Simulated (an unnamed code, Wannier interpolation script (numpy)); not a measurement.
## Strain and the Hall conductivities of InSb

How sensitive is the Hall response of InSb to the lattice?

Calculated with the unnamed code; PBE, plane waves, spinors with spin–orbit coupling; Wannier interpolation.

Most raw output is cut from this account.

## 1. The starting structure

Symmetry: Imm2, No. 44, orthorhombic system. Conventional cell: a = 5.853 Å, b = 6.159 Å, c = 3.161 Å, α = 90.00°, β = 90.00°, γ = 90.00°. Nearest to In lie 6 Sb at 3.08 to 3.41 Å and 2 In at 3.16 Å. Nearest to Sb lie 6 In at 3.08 to 3.41 Å and 2 Sb at 3.16 Å. Farther neighbours are not listed.

The cell is taken from the Materials Project. The cell comes from a database of computed structures and need not be a phase that has been made.

## 2. The state with spin–orbit coupling, the unnamed code

Without spin–orbit coupling the spin Hall conductivity of a non-magnetic crystal vanishes, so the run uses two-component states. It also sets the energy scale for the windows of the Wannier step. A path through the zone is solved too, as a test for the model.

The input, input.yaml:

```yaml
crystal:
  lattice:
    - [-2.926539, 3.079436, 1.580396]
    - [2.926539, -3.079436, 1.580396]
    - [2.926539, 3.079436, -1.580396]
  atoms:
    - { symbol: In, position: [0.597661, 0.097661, 0.5] }
    - { symbol: Sb, position: [0.151513, 0.151513, 0.0] }
kpoints:
  mp_grid: { grid: [8, 8, 8] }
  band_path:
    path:
      - [0.0, 0.0, 0.0]
      - [0.5, -0.5, 0.5]
      - [0.4757908173, -0.4757908173, 0.5242091827]
      - [-0.4757908173, 0.4757908173, 0.4757908173]
      - [0.0, 0.0, 0.0]
      - [0.3158460136, 0.3158460136, -0.3158460136]
    npoints: 15
scf:
  occupations: { method: fermi_dirac, width: 0.05 }
  n_extra_bands: 10
  max_iter: 120
hamiltonian:
  xc: pbe
magnetization:
  noncollinear: true
  spin_orbit: true
output:
  write_bands: true
  eigenvalues: true
checkpoint:
  write: ck
```

Launch:

```sh
$ dft run input.yaml --threads 2 --pin off --max-ram 5120MiB --backend cpu --events-out ev --progress --plain --runs-dir out
```

The job ended after 32 s (2 threads of Arm Neoverse V2, shared host; peak memory 0.71 GiB; 64 s of CPU time).

Numbers from this step:

```
Fermi energy : 9.654 eV
```

The run, held to time reversal, converged; its Fermi energy lies at 9.65 eV on this program's zero.

## 3. Wannier functions

The dense sums are done on a tight-binding model made from this coarse mesh. The frozen window covers the Fermi energy, where the model has to be best; the outer window reaches high to give the trial orbitals states to project on.

Trial orbitals: In 5s, In 5p, Sb 5s and Sb 5p (16 spinor functions). The windows are counted from the Fermi energy of the run before: outer to 13.7 eV above it, frozen to 2.9 eV.

input.yaml, the sections that differ from step 2:

```yaml
kpoints:
  mp_grid: { grid: [8, 8, 8] }
checkpoint:
  read: ck
output:
  wannier:
    kmesh: [5, 5, 5]
    projections:
      - { species: In, l: s, shell: 5 }
      - { species: In, l: p, shell: 5 }
      - { species: Sb, l: s, shell: 5 }
      - { species: Sb, l: p, shell: 5 }
    seedname: w
    disentanglement: { window: [-1.62, 23.36], frozen_window: [-1.62, 12.59] }
# crystal, scf, hamiltonian, magnetization: as in step 2
```

Elapsed: 55 s, on 2 threads; peak memory 0.83 GiB; 1.8 min of CPU time.

The run warns that some states missed the solver's threshold; the test on the path below shows whether that reached the model.

The run wrote the overlaps, projections and energies for the next step.

## 4. Interpolation on dense meshes

Now the model is summed over the zone. Several meshes show the convergence; the finer ones use the symmetry of the state to skip equivalent points.

A script picks the subspace from the projections, lowers the spread by a short descent, and takes spin and orbital operators from the orthonormalised projections. Pairs of states closer than 0.02 eV are damped in the spin and orbital sums (the key broadening serves the optics alone). Meshes are rounded to multiples of the Wannier mesh, and the results are averaged over the point group, which imposes its zeros and equalities. The tops of the windows are set anew from the energies on the Wannier mesh. 

The input, berry.in:

```
seed = w
model = projections
fermi_energy = 9.65408
temperature = 100
threads = 2
electrons = 8
meshes = 25 25 25  50 50 50  80 80 80
reduce_mesh = true
outer_window = -1.62 22.32
frozen_window = -1.62 12.65
subspace_iterations = 15
spread_steps = 150
start = atomic
broadening = 0.2
plane = -0.5 -0.0 -0.5  1 0 0  0 0 1
plane_points = 61
node_window = 0.2
node_mesh = 14
bands_file = bands.tsv
path = 0 0 0  0.5 -0.5 0.5  0.47579082 -0.47579082 0.52420918  -0.47579082 0.47579082 0.47579082  0 0 0  0.31584601 0.31584601 -0.31584601
check_window = 1.5
```

Launch:

```sh
$ python berry.py berry.in
```

It took 35 s on 2 threads; peak memory 0.35 GiB; 63 s of CPU time.

The model misses the run's bands near the Fermi energy by more than 50 meV r.m.s. or 400 meV, so its sums are not taken as properties.

Read from the output:

| Item | Value |
| --- | --- |
| least singular value of the projections | 0.3216 |
| miss along the path near the Fermi energy, r.m.s. | 0.05515 eV |
| miss along the path near the Fermi energy, largest | 0.1716 eV |

## 5. SCF on spinors, the unnamed code

The cell is changed (volume strain +0.030, counted from the unstrained cell), and the chain is run anew.

The cell differs from the one that the last finished run ended in (a 4.533 → 4.578 Å, b 4.533 → 4.578 Å, c 4.533 → 4.578 Å).

input.yaml, the sections that differ from step 3:

```yaml
crystal:
  lattice:
    - [-2.95551652, 3.10992745, 1.5960445]
    - [2.95551652, -3.10992745, 1.5960445]
    - [2.95551652, 3.10992745, -1.5960445]
  atoms:
    - { symbol: In, position: [0.597661, 0.097661, 0.5] }
    - { symbol: Sb, position: [0.151513, 0.151513, 0.0] }
kpoints:
  mp_grid: { grid: [7, 7, 7] }
  band_path:
    path:
      - [0.0, 0.0, 0.0]
      - [0.5, -0.5, 0.5]
      - [0.4757908173, -0.4757908173, 0.5242091827]
      - [-0.4757908173, 0.4757908173, 0.4757908173]
      - [0.0, 0.0, 0.0]
      - [0.3158460133, 0.3158460133, -0.3158460133]
    npoints: 15
output:
  write_bands: true
  eigenvalues: true
checkpoint:
  write: ck
# scf, hamiltonian, magnetization: as in step 3
```

Launch:

```sh
$ dft run input.yaml --threads 2 --pin off --max-ram 5120MiB --backend cpu --events-out ev --progress --plain --runs-dir out
```

It took 25 s on 2 threads; peak memory 0.64 GiB; 49 s of CPU time.

Numbers from this step:

| Quantity | Value |
| --- | --- |
| Fermi energy | 9.180 eV |

The run, held to time reversal, converged; its Fermi energy lies at 9.18 eV on this program's zero.

## 6. Wannier functions

The Wannier step is made anew for this run.

Trial orbitals: In 5s, In 5p, Sb 5s and Sb 5p (16 spinor functions). The windows are counted from the Fermi energy of the run before: outer to 13.5 eV above it, frozen to 3.0 eV.

input.yaml, the sections that differ from step 5:

```yaml
kpoints:
  mp_grid: { grid: [7, 7, 7] }
checkpoint:
  read: ck
output:
  wannier:
    kmesh: [5, 5, 5]
    projections:
      - { species: In, l: s, shell: 5 }
      - { species: In, l: p, shell: 5 }
      - { species: Sb, l: s, shell: 5 }
      - { species: Sb, l: p, shell: 5 }
    seedname: w
    disentanglement: { window: [-1.85, 22.67], frozen_window: [-1.85, 12.18] }
# crystal, scf, hamiltonian, magnetization: as in step 5
```

The job ended after 48 s (2 threads; peak memory 0.84 GiB).

The run warns that some states missed the solver's threshold; the test on the path below shows whether that reached the model.

The run wrote the overlaps, projections and energies for the next step.

## 7. Sums over the zone

The script again builds its own model from the overlaps and sums it.

The input, berry.in:

```
seed = w
model = projections
fermi_energy = 9.17969
temperature = 100
threads = 2
electrons = 8
meshes = 25 25 25  50 50 50  75 75 75
reduce_mesh = true
outer_window = -1.85 21.73
frozen_window = -1.85 12.18
subspace_iterations = 15
spread_steps = 150
start = atomic
broadening = 0.1
plane = -0.5 -0.0 -0.5  1 0 0  0 0 1
plane_points = 61
node_window = 0.2
node_mesh = 14
bands_file = bands.tsv
path = 0 0 0  0.5 -0.5 0.5  0.47579082 -0.47579082 0.52420918  -0.47579082 0.47579082 0.47579082  0 0 0  0.31584601 0.31584601 -0.31584601
check_window = 1.5
```

Launch:

```sh
$ python berry.py berry.in
```

It took 29 s on 2 threads; peak memory 0.35 GiB; 50 s of CPU time.

The model misses the run's bands near the Fermi energy by more than 50 meV r.m.s. or 400 meV, so its sums are not taken as properties.

This step gave:

| Item | Value |
| --- | --- |
| least singular value of the projections | 0.3331 |
| miss along the path near the Fermi energy, r.m.s. | 0.05330 eV |
| miss along the path near the Fermi energy, largest | 0.1667 eV |

## 8. SCF on spinors, the unnamed code

The cell is changed (volume strain +0.060, counted from the unstrained cell), and the chain is run anew.

The cell differs from the one that the last finished run ended in (a 4.578 → 4.622 Å, b 4.578 → 4.622 Å, c 4.578 → 4.622 Å).

input.yaml, the sections that differ from step 6:

```yaml
crystal:
  lattice:
    - [-2.98393669, 3.13983243, 1.61139203]
    - [2.98393669, -3.13983243, 1.61139203]
    - [2.98393669, 3.13983243, -1.61139203]
  atoms:
    - { symbol: In, position: [0.597661, 0.097661, 0.5] }
    - { symbol: Sb, position: [0.151513, 0.151513, 0.0] }
kpoints:
  mp_grid: { grid: [7, 7, 7] }
  band_path:
    path:
      - [0.0, 0.0, 0.0]
      - [0.5, -0.5, 0.5]
      - [0.4757908176, -0.4757908176, 0.5242091824]
      - [-0.4757908176, 0.4757908176, 0.4757908176]
      - [0.0, 0.0, 0.0]
      - [0.3158460139, 0.3158460139, -0.3158460139]
    npoints: 15
output:
  write_bands: true
  eigenvalues: true
checkpoint:
  write: ck
# scf, hamiltonian, magnetization: as in step 6
```

Launch:

```sh
$ dft run input.yaml --threads 2 --pin off --max-ram 5120MiB --backend cpu --events-out ev --progress --plain --runs-dir out
```

Elapsed: 22 s, on 2 threads; peak memory 0.64 GiB.

Numbers from this step:

* Fermi energy: 8.779 eV

The run, held to time reversal, converged; its Fermi energy lies at 8.78 eV on this program's zero.

## 9. Wannier functions

Trial orbitals: In 5s, In 5p, Sb 5s and Sb 5p (16 spinor functions). The windows are counted from the Fermi energy of the run before: outer to 13.2 eV above it, frozen to 3.0 eV.

input.yaml, the sections that differ from step 8:

```yaml
kpoints:
  mp_grid: { grid: [7, 7, 7] }
checkpoint:
  read: ck
output:
  wannier:
    kmesh: [5, 5, 5]
    projections:
      - { species: In, l: s, shell: 5 }
      - { species: In, l: p, shell: 5 }
      - { species: Sb, l: s, shell: 5 }
      - { species: Sb, l: p, shell: 5 }
    seedname: w
    disentanglement: { window: [-2.07, 22.02], frozen_window: [-2.07, 11.78] }
# crystal, scf, hamiltonian, magnetization: as in step 8
```

Run time: 46 s. Hardware: 2 threads; peak memory 0.86 GiB; 89 s of CPU time.

The run warns that some states missed the solver's threshold; the test on the path below shows whether that reached the model.

The run wrote the overlaps, projections and energies for the next step.

## 10. Berry-phase sums

berry.in, as its differences from that of step 7:

```diff
@@ -2,3 +2,3 @@
 model = projections
-fermi_energy = 9.17969
+fermi_energy = 8.77905
 temperature = 100
@@ -8,4 +8,4 @@
 reduce_mesh = true
-outer_window = -1.85 21.73
-frozen_window = -1.85 12.18
+outer_window = -2.07 21.19
+frozen_window = -2.07 11.78
 subspace_iterations = 15
```

Launch:

```sh
$ python berry.py berry.in
```

Elapsed: 28 s, on 2 threads; peak memory 0.35 GiB.

The model misses the run's bands near the Fermi energy by more than 50 meV r.m.s. or 400 meV, so its sums are not taken as properties.

This step gave:

```yaml
least_singular_value_of_the_projections: 0.3441
miss_along_the_path_near_the_fermi_energy_r_m_s: 0.05063 eV
miss_along_the_path_near_the_fermi_energy_largest: 0.1685 eV
```

## 11. Outcome

```json
{"comparison": "none obtained"}
```

**Reading.** Fewer than two runs gave values that stand (unstrained: the model missed its limits, volume strain +0.030: the model missed its limits and volume strain +0.060: the model missed its limits), so the series gives no comparison.

[Logs and program files are shortened in this print: banners, set-up blocks, solver, clock and traceback lines can be left out without a mark of their own.]

[Logs are printed without paths, hosts, clocks, repeated set-up lines and the standing remarks that a program may print on its own settings, such as how far it seeks lower states.]

[Hosts, paths, dates, database ids (printed as entryN), source tags and the programs' standing remarks are cut or masked in the printed files.]

[Where a cell is said to come from a database of computed structures, the database is the Materials Project.]

[Lattice constants of own cells that a recipe calls measured were typed without a cited source.]
